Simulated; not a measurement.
# Angle-resolved view of the (100) face of CsCl-type MgRh (slab Mg5Rh4), part 4 of 4

How far below the vacuum do the levels of the (100) face of CsCl-type MgRh (slab Mg5Rh4) lie, and where along the normal do they sit?

DFT, PBEsol, plane-wave PAW, default files, scalar-relativistic (the session's first sound run).

So far. Step 3 (Layer-resolved bands, DOS and potential): The largest force component on a free atom is 0.048 eV/Å, a little over the usual target of 0.03 eV/Å. The work function differs by 0.03 eV from that of the relaxation's coarser mesh, a measure of the mesh error. At the Fermi level the DOS is 4.81 states/eV a cell, and on the broadened curves Rh 4d holds 62 % of the total there.

### Step 8. Constant-energy maps

This step: DFT, PBEsol, plane-wave PAW, default files, scalar-relativistic.

System of this step: Mg5Rh4. The cell holds 9 atoms: 5 Mg and 4 Rh. Cell: a = 3.099 Å, b = 3.099 Å, c = 26.397 Å, α = 90.0°, β = 90.0°, γ = 90.0°. It derives from MgRh. How the cell was made: not stoichiometric; both faces alike. Regions: L1, 1 atom (1 Mg); L2, 1 atom (1 Rh); L3, 1 atom (1 Mg); mid, 1 atom (1 Mg); rest, 5 atoms (3 Rh and 2 Mg). Vacuum lies along c.

Analysers record intensity over the zone at fixed energy, so the same weights are taken on a square grid of wave vectors.

input.yaml

```yaml
crystal:
  lattice:
    - [3.0992, 0.0, 0.0]
    - [0.0, 3.0992, 0.0]
    - [0.0, 0.0, 26.3968]
  atoms:
    - { symbol: Mg, position: [1.0, 1.0, 0.7296704139] }
    - { symbol: Rh, position: [0.5, 0.5, 0.6758842999] }
    - { symbol: Mg, position: [1.0, 1.0, 0.6166078079] }
    - { symbol: Rh, position: [0.5, 0.5, 0.558704085] }
    - { symbol: Mg, position: [1.0, 1.0, 0.5] }
    - { symbol: Rh, position: [0.5, 0.5, 0.441295915] }
    - { symbol: Mg, position: [1.0, 1.0, 0.3833921921] }
    - { symbol: Rh, position: [0.5, 0.5, 0.3241157001] }
    - { symbol: Mg, position: [1.0, 1.0, 0.2703295861] }
kpoints:
  mp_grid: { grid: [12, 12, 1] }
scf:
  occupations: { method: fermi_dirac, width: 0.05 }
  n_extra_bands: 9
hamiltonian:
  xc: pbesol
  pseudopotentials: { kind: paw }
output:
  forces: true
  write_potential: true
  volumetric_format: []
  eigenstates:
    kpoints:
      - [0.379981, 0.379981, 0.0]
      - [0.4316492, 0.379981, 0.0]
      - [0.4833175, 0.379981, 0.0]
      - [-0.4650143, 0.379981, 0.0]
      - [-0.413346, 0.379981, 0.0]
      - [-0.3616778, 0.379981, 0.0]
      # [... 83 more points ...]
      - [0.0, -0.0516683, 0.0]
      - [0.0, 0.0, 0.0]
    e_range: [-3.0, 1.5]
    unfold:
      supercell_matrix: [[1, 0, 0], [0, 1, 0], [0, 0, 1]]
      layers:
        axis: 3
        edges: [0.118796, 0.353754, 0.416575, 0.583425, 0.646245, 0.881203]
```

The run is started by

```bash
> dft run input.yaml --threads 8 --pin off --max-ram 20480MiB --backend cpu --events-out ev --progress --plain --runs-dir out
```

Numbers of over 12 decimals in the logs are rounded to 6 here.

Log:

```text
[...]
Crystal: 9 atoms, lattice volume = 253.542 Å³
Basis set: ecut = 420 eV, 4977 PW (Γ), exchange–correlation on 48×48×360 points (8 copies of the dense FFT grid, shifted against one another)
Bands: 68, of which v1, the nominal top of the filled ones, is band 59 counted from 1 (58 counted from 0)
Symmetry: 16 space group operations
[...]
k-points: 28 of 144
[...]
SCF iter   1: F=—  HF=-34917.984689 eV  |F-HF|=—  |Δ(HF+E_count)|=         —  Δρ=5.51e-3  dr2=2.49e-1  ethr=1.77e-3  ⟨swp⟩=8.1  Hψ=7497  notcnv=0  defer=11
[...]
SCF iter   7: F=-34917.968779 eV  HF=-34917.968779 eV  |F-HF|=1.41e-7  |Δ(HF+E_count)|=   4.82e-7  Δρ=5.30e-6  dr2=9.74e-8  ethr=8.47e-11  ⟨swp⟩=18.9  Hψ=15481  notcnv=0
SCF 1 converged in 7 iterations: F = -34917.968779 eV  dr2 = 9.74e-8
[...]
SCF converged after 7 iterations
Free energy (F): -34917.968779 eV
[...]
Internal energy: -34917.927537 eV  (E = F + TS)
E sigma→0 (E₀):  -34917.948158 eV
Entropy (-TS):   -0.041242 eV (-4.582 meV/atom)
Fermi energy:    5.661261 eV
[...]
--- Forces (eV/Å), atoms counted from 1 ---
  atom   1  Mg     0.00000000    -0.00000000    -0.00214121
  atom   2  Rh     0.00000000     0.00000000     0.03690843
  atom   3  Mg     0.00000000     0.00000000    -0.04775251
  atom   4  Rh     0.00000000     0.00000000    -0.13266638
  atom   5  Mg     0.00000000     0.00000000     0.00000000
  atom   6  Rh     0.00000000     0.00000000     0.13266638
  atom   7  Mg     0.00000000     0.00000000     0.04775251
  atom   8  Rh     0.00000000     0.00000000    -0.03690843
  atom   9  Mg     0.00000000    -0.00000000     0.00214121
  max |Σ_I F_I| component: 1.34e-17 eV/Å
--- Band table (eV; the first three rows and the last of 28) ---
  k-point 0: bands = [... 55 lower, 5.3119, 5.3119, 5.3692, 5.3724, 5.5073, 5.5742, 6.5587, 6.6648, ... 5 higher]
  k-point 1: bands = [... 55 lower, 5.2230, 5.2846, 5.2848, 5.3248, 5.4254, 5.4934, 6.6221, 6.7713, ... 5 higher]
  k-point 2: bands = [... 55 lower, 4.9995, 5.0668, 5.0685, 5.2138, 5.2823, 5.3488, 6.7810, 7.0622, ... 5 higher]
  k-point 27: bands = [... 55 lower, 6.3826, 6.4388, 6.4388, 7.1464, 7.1464, 8.2774, 8.2774, 9.4728, ... 5 higher]
```

Wall time 15 s (8 threads of Arm Neoverse V1, shared host); peak memory 1.3 GiB.

Numbers from this step:

```
free energy             : -34917.9688 eV
energy at zero smearing : -34917.9482 eV
smearing term TS        : 0.04124 eV
Fermi energy            : 5.661 eV
symmetry operations     : 16
```

A(k, E = +0.00 eV), top over kx and ky. Zero: Fermi level; centre [0, 0, 0]; axes [1, 0, 0], [0, 1, 0].

Ten even steps from '_' (0.29 eV⁻¹) to '@' (1.54 eV⁻¹):
```
++##==++**----::::::__::::::__::::::----**++==##++
##@@++**@@==--++----::::..::::----++--==@@**++@@##
==++__..##::::::++--::::..::::--++::::::##..__++==
++**..::##::--::++----......----++::--::##::..**++
**@@####@@++++--==--::..::..::--==--++++@@####@@**
--==::::++--....::..__::..::__..::....--++::::==--
----::--++..__::____::______::____::__..++--::----
::++::::--..::____::__________::____::..--::::++::
::--++++==::____::______________::____::==++++--::
::--------..__::__________________::__..--------::
__::::--::__::________..::..________::__::--::::__
::::::....::________..::--::..________::....::::::
::......::..________::--==--::________..::......::
::::::....::________..::--::..________::....::::::
__::::--::__::________..::..________::__::--::::__
::--------..__::__________________::__..--------::
::--++++==::____::______________::____::==++++--::
::++::::--..::____::__________::____::..--::::++::
----::--++..__::____::______::____::__..++--::----
--==::::++--....::..__::..::__..::....--++::::==--
**@@####@@++++--==--::..::..::--==--++++@@####@@**
++**..::##::--::++----......----++::--::##::..**++
==++__..##::::::++--::::..::::--++::::::##..__++==
##@@++**@@==--++----::::..::::----++--==@@**++@@##
++##==++**----::::::__::::::__::::::----**++==##++
```
Columns: kx (Å⁻¹) from -1.26 to 1.26; rows upwards: ky (Å⁻¹) from -1.26 to 1.26.

A(k, E = -0.50 eV), top over kx and ky. Zero: Fermi level; centre [0, 0, 0]; axes [1, 0, 0], [0, 1, 0].

Ten even steps from '_' (0.35 eV⁻¹) to '@' (2.28 eV⁻¹):
```
**------==**------==++======++==------**==------**
--______..==::::::----**++**----::::::==..______--
--________--..__::::====++====::::__..--________--
--______..--..__::::====++====::::__..--..______--
==..__..::++--::::--==++++++==--::::--++::..__..==
**==----++**------======--======------**++----==**
--::....----::....------==------....::----....::--
--::____::--....::----======----::....--::____::--
--::::::::--..::----++++++++++----::..--::::::::--
==--::::--==------++##%%@@%%##++------==--::::--==
++--========----++##@@@@@@@@@@##++----========--++
==**====++==--==++%%@@######@@%%++==--==++====**==
==++++++++--====++@@@@##**##@@@@++====--++++++++==
==**====++==--==++%%@@######@@%%++==--==++====**==
++--========----++##@@@@@@@@@@##++----========--++
==--::::--==------++##%%@@%%##++------==--::::--==
--::::::::--..::----++++++++++----::..--::::::::--
--::____::--....::----======----::....--::____::--
--::....----::....------==------....::----....::--
**==----++**------======--======------**++----==**
==..__..::++--::::--==++++++==--::::--++::..__..==
--______..--..__::::====++====::::__..--..______--
--________--..__::::====++====::::__..--________--
--______..==::::::----**++**----::::::==..______--
**------==**------==++======++==------**==------**
```
Columns: kx (Å⁻¹) from -1.26 to 1.26; rows upwards: ky (Å⁻¹) from -1.26 to 1.26.

Levels are drawn here with a half width of 0.2 eV, so heights of A(k,E) don't compare between steps with other widths.

In the map at +0.00 eV the intensity peaks 1.42 Å⁻¹ from the map's centre (the map runs past the first zone), and 75 % of the points pass 30 % of that peak; the grid step of 0.10 Å⁻¹ is coarse against sharp contours.

### Step 9. Other settings

This step: DFT, PBEsol, plane-wave PAW, default files, scalar-relativistic; changed: scf.occupations.method = "tetrahedron".

Some settings are changed to see whether the read-outs move.

input.yaml, the sections that differ from step 8:

```yaml
scf:
  occupations: { method: tetrahedron }
  n_extra_bands: 9
output:
  forces: true
  write_potential: true
  volumetric_format: []
  dos:
    projected: true
    de: 0.05
    e_range: [-30, 12]
    method: { smearing: { sigma: 0.15, scheme: gaussian } }
# crystal, kpoints, hamiltonian: as in step 8
```

Log:

```text
Warning: output.forces, output.stress, relax.cell or npt_langevin: where a Kohn–Sham band that disperses or a degenerate level is filled in part under the method tetrahedron, the forces or the stress that this run publishes need not agree with its energy (scf.occupations.method in the input reference, under Limitations); prefer a smearing scheme for the forces or the stress
[...]
Crystal: 9 atoms, lattice volume = 253.542 Å³
Basis set: ecut = 420 eV, 4977 PW (Γ), exchange–correlation on 48×48×360 points (8 copies of the dense FFT grid, shifted against one another)
Bands: 68, of which v1, the nominal top of the filled ones, is band 59 counted from 1 (58 counted from 0)
Symmetry: 16 space group operations
[...]
k-points: 28 of 144
[...]
SCF iter   1: F=—  HF=-34917.965500 eV  |F-HF|=—  |Δ(HF+E_count)|=         —  Δρ=5.02e-3  dr2=1.92e-1  ethr=1.77e-3  ⟨swp⟩=8.1  Hψ=7499  notcnv=0
[...]
SCF iter  12: F=-34917.952788 eV  HF=-34917.952789 eV  |F-HF|=4.83e-8  |Δ(HF+E_count)|=   1.08e-6  Δρ=1.72e-6  dr2=5.70e-8  ethr=8.47e-11  ⟨swp⟩=12.2  Hψ=14110  notcnv=0
SCF 1 converged in 12 iterations: F = -34917.952788 eV  dr2 = 5.70e-8
[...]
SCF converged after 12 iterations
Stability not checked: this state was not tested for a lower state beside it, because cold or Methfessel-Paxton smearing, or corrected tetrahedra, fill the levels in a way that the test cannot read (fill_not_monotonic; see scf.lower_state_search)
Free energy (F): -34917.952788 eV
[...]
Internal energy: -34917.952725 eV  (E = F + TS)
E sigma→0 (E₀):  -34917.952788 eV
Entropy (-TS):   -0.000064 eV (-0.007 meV/atom)
Fermi energy:    5.650573 eV
[...]
--- Forces (eV/Å), atoms counted from 1 ---
  atom   1  Mg     0.00000000     0.00000000    -0.01893829
  atom   2  Rh     0.00000000     0.00000000     0.04881622
  atom   3  Mg     0.00000000     0.00000000    -0.04146217
  atom   4  Rh     0.00000000     0.00000000    -0.13447576
  atom   5  Mg     0.00000000     0.00000000     0.00000000
  atom   6  Rh    -0.00000000     0.00000000     0.13447576
  atom   7  Mg     0.00000000     0.00000000     0.04146217
  atom   8  Rh     0.00000000     0.00000000    -0.04881622
  atom   9  Mg     0.00000000     0.00000000     0.01893829
  max |Σ_I F_I| component: 2.08e-17 eV/Å
--- Band table (eV; the first three rows and the last of 28) ---
  k-point 0: bands = [... 55 lower, 5.3305, 5.3305, 5.3865, 5.3896, 5.5265, 5.5936, 6.5625, 6.6654, ... 5 higher]
  k-point 1: bands = [... 55 lower, 5.2413, 5.3018, 5.3021, 5.3433, 5.4444, 5.5126, 6.6265, 6.7722, ... 5 higher]
  k-point 2: bands = [... 55 lower, 5.0152, 5.0838, 5.0855, 5.2324, 5.3011, 5.3674, 6.7868, 7.0636, ... 5 higher]
  k-point 27: bands = [... 55 lower, 6.4046, 6.4473, 6.4473, 7.1568, 7.1568, 8.2868, 8.2868, 9.4808, ... 5 higher]
```

Wall time 5.5 s (8 threads); peak memory 1.2 GiB; 41 s of CPU time.

This step gave:

```yaml
free_energy: -34917.9528 eV
fermi_energy: 5.651 eV
share_of_occupied_states_in_no_projected_shell: 0.0329 of the occupied states in the window
dos_at_the_fermi_level: 4.876 states/eV/cell
work_function_upper_face: 3.124 eV
work_function_lower_face: 3.124 eV
```

The DOS has structure finer than the step of the table below, so its rows give means over 0.5 eV, whole bins alone (the curve runs from -8.72 to 4.08 eV). Peaks (eV: height): total -2.52: 16.9, -0.72: 17.7, 3.38: 4.76; Rh 4d -2.52: 14.1, -0.72: 15.8; Mg 3s -3.12: 2.17, -2.52: 1.36, -0.33: 0.910, 2.88: 0.756; Rh 5s -4.33: 1.07, -4.03: 1.20, -2.62: 1.03, 1.57: 1.08; Mg 3p* 2.38: 1.28, 3.38: 1.80.

* holds the states left over by the projection beside any projected weight of its own, shared among the starred shells. The DOS by E, zero at the Fermi level; means over each step; values in states/eV/cell:

| E (eV) | total | Rh 4d | Mg 3s | Rh 5s | Mg 3p* | Rh 5p* |
| --- | --- | --- | --- | --- | --- | --- |
| -7.5 | 6.4e-5 | 0 | 3.0e-5 | 3.4e-5 | 0 | 0 |
| -7.0 | 0.119 | 1.4e-4 | 0.0553 | 0.0630 | 1.3e-4 | 3.0e-4 |
| -6.5 | 0.565 | 0.00316 | 0.261 | 0.297 | 8.4e-4 | 0.00286 |
| -6.0 | 0.803 | 0.0126 | 0.367 | 0.416 | 0.00160 | 0.00636 |
| -5.5 | 1.15 | 0.0430 | 0.513 | 0.578 | 0.00296 | 0.0112 |
| -5.0 | 1.41 | 0.110 | 0.597 | 0.685 | 0.00455 | 0.0157 |
| -4.5 | 1.97 | 0.290 | 0.756 | 0.896 | 0.00817 | 0.0220 |
| -4.0 | 3.34 | 1.24 | 1.03 | 1.02 | 0.0174 | 0.0322 |
| -3.5 | 6.53 | 4.03 | 1.69 | 0.714 | 0.0453 | 0.0551 |
| -3.0 | 7.67 | 5.55 | 1.43 | 0.508 | 0.0919 | 0.0902 |
| -2.5 | 15.2 | 12.8 | 1.10 | 0.818 | 0.247 | 0.221 |
| -2.0 | 10.9 | 9.71 | 0.239 | 0.414 | 0.299 | 0.247 |
| -1.5 | 10.3 | 9.52 | 0.168 | 0.187 | 0.261 | 0.213 |
| -1.0 | 15.2 | 13.9 | 0.510 | 0.418 | 0.233 | 0.196 |
| -0.5 | 13.4 | 11.5 | 0.810 | 0.470 | 0.314 | 0.263 |
| 0.0 | 5.22 | 3.59 | 0.737 | 0.307 | 0.324 | 0.266 |
| 0.5 | 2.59 | 1.10 | 0.566 | 0.246 | 0.379 | 0.307 |
| 1.0 | 2.11 | 0.564 | 0.447 | 0.374 | 0.400 | 0.321 |
| 1.5 | 3.87 | 1.24 | 0.461 | 0.957 | 0.671 | 0.538 |
| 2.0 | 4.13 | 1.14 | 0.578 | 0.996 | 0.785 | 0.630 |
| 2.5 | 3.85 | 0.599 | 0.647 | 0.583 | 1.12 | 0.899 |
| 3.0 | 3.77 | 0.460 | 0.570 | 0.549 | 1.22 | 0.974 |
| 3.5 | 3.58 | 0.331 | 0.409 | 0.313 | 1.40 | 1.12 |

This run's widths, added to any smearing of the DOS itself: Gaussian 0.2 eV, Lorentzian 0.05 eV plus 0.05 an eV of depth. The intensity by binding energy, zero at the Fermi level; values in % of the maximum within 13 eV:

| binding energy (eV) | 21.2 eV | 60 eV | 150 eV | 1486.7 eV | 5414.7 eV |
| --- | --- | --- | --- | --- | --- |
| -1.0 | 0.841 | 0.843 | 0.864 | 0.848 | 0.876 |
| -0.5 | 1.57 | 1.57 | 1.61 | 1.58 | 1.63 |
| 0.0 | 16.7 | 16.3 | 17.6 | 17.1 | 18.0 |
| 0.5 | 78.6 | 76.8 | 78.7 | 79.1 | 79.8 |
| 1.0 | 91.2 | 92.3 | 91.2 | 90.8 | 90.2 |
| 1.5 | 65.3 | 65.9 | 64.8 | 64.8 | 63.9 |
| 2.0 | 66.7 | 68.4 | 67.2 | 66.3 | 66.6 |
| 2.5 | 81.9 | 82.6 | 84.0 | 82.4 | 84.8 |
| 3.0 | 39.4 | 40.9 | 43.2 | 40.1 | 42.9 |
| 3.5 | 27.5 | 28.5 | 31.9 | 28.7 | 33.1 |
| 4.0 | 10.4 | 10.8 | 14.1 | 11.9 | 17.6 |
| 4.5 | 3.74 | 4.03 | 6.73 | 5.04 | 10.0 |
| 5.0 | 1.88 | 2.12 | 4.29 | 2.93 | 6.92 |
| 5.5 | 1.10 | 1.31 | 3.12 | 1.97 | 5.31 |
| 6.0 | 0.679 | 0.827 | 2.15 | 1.32 | 3.77 |
| 6.5 | 0.452 | 0.547 | 1.42 | 0.879 | 2.52 |
| 7.0 | 0.299 | 0.334 | 0.649 | 0.454 | 1.05 |
| 7.5 | 0.221 | 0.235 | 0.335 | 0.269 | 0.455 |
| 8.0 | 0.178 | 0.186 | 0.241 | 0.204 | 0.305 |
| 8.5 | 0.148 | 0.154 | 0.190 | 0.165 | 0.231 |

Spectra as before, but with a recipe of its own (widths, and in some runs the light), which changes peak heights and what is resolved: Gaussian 0.2 eV, Lorentzian 0.05 eV plus 0.05 times the binding energy, unpolarised light, analyser at 60°, emission 0° from the normal, Fermi edge at 77 K; some photon energies differ too.

Side by side:

| quantity | this run | base run | difference |
| --- | --- | --- | --- |
| work function, upper face (eV) | 3.1237 | 3.1219 | 0.00180 |
| work function, lower face (eV) | 3.1237 | 3.1219 | 0.00180 |
| DOS at the Fermi level (states/eV/cell) | 4.8761 | 4.8143 | 0.0618 |

The work function move by 0.00 eV at most against the base run, so this change doesn't matter for them.

### Step 10. What came out

| Item | Value |
| --- | --- |
| work function | 3.12 eV |
| states held at the top | -0.29 eV at Γ (48 % on each face); 0.58 eV at M (48 % on each face); 0.58 eV at M (49 % on each face); 1.00 eV at Γ (43 % on each face) |
| Mg core shifts among the listed atoms, from the last listed one | +0.00 to +0.96 eV |

**Reading.** The Fermi level of the (100) face of CsCl-type MgRh (slab Mg5Rh4) lies 3.12 eV below the vacuum. 7 levels of weight over 0.3 between −3.0 and 2.5 eV at the labelled points keep to the outer layers (over 36 % in the top region, under 6 % in the middle), as surface states do; of these the nearest to the zero is at -0.29 eV (Γ). Core shifts by the Z+1 route: Mg +0.00 to +0.96 eV. Among the sites run, the most bound Mg 2p level is that of Mg1 (layer 1), bonded to 5 Mg and 4 Rh; the least bound, 0.96 eV shallower, that of Mg17 (middle), bonded to 8 Rh and 6 Mg. In the main run, from 1486.7 eV towards hard X-rays the Rh 5s share grows by 25 points, as its cross section falls more slowly with photon energy than those of the shells it gains on. Small or evenly spaced maxima in the DOS and spectra can be ripples of the k-mesh or the slab's few quantum-well levels. The slab's own atoms span 12.1 Å, so bulk bands appear as a few quantum-well levels, and states of the two faces can mix. The program warns of density or levels in the vacuum in some of these runs, so vacuum levels and energy differences can be a little off.

[Logs are printed without paths, hosts, clocks, repeated set-up lines and the standing remarks that a program may print on its own settings, such as how far it seeks lower states.]

[Hosts, paths, dates, database ids (printed as entryN), source tags and the programs' standing remarks are cut or masked in the printed files.]

[Maps of the electrostatic potential energy from the program leave out the sawtooth potential of an applied field or a dipole correction, so their vacuum need not be flat; work functions include it.]
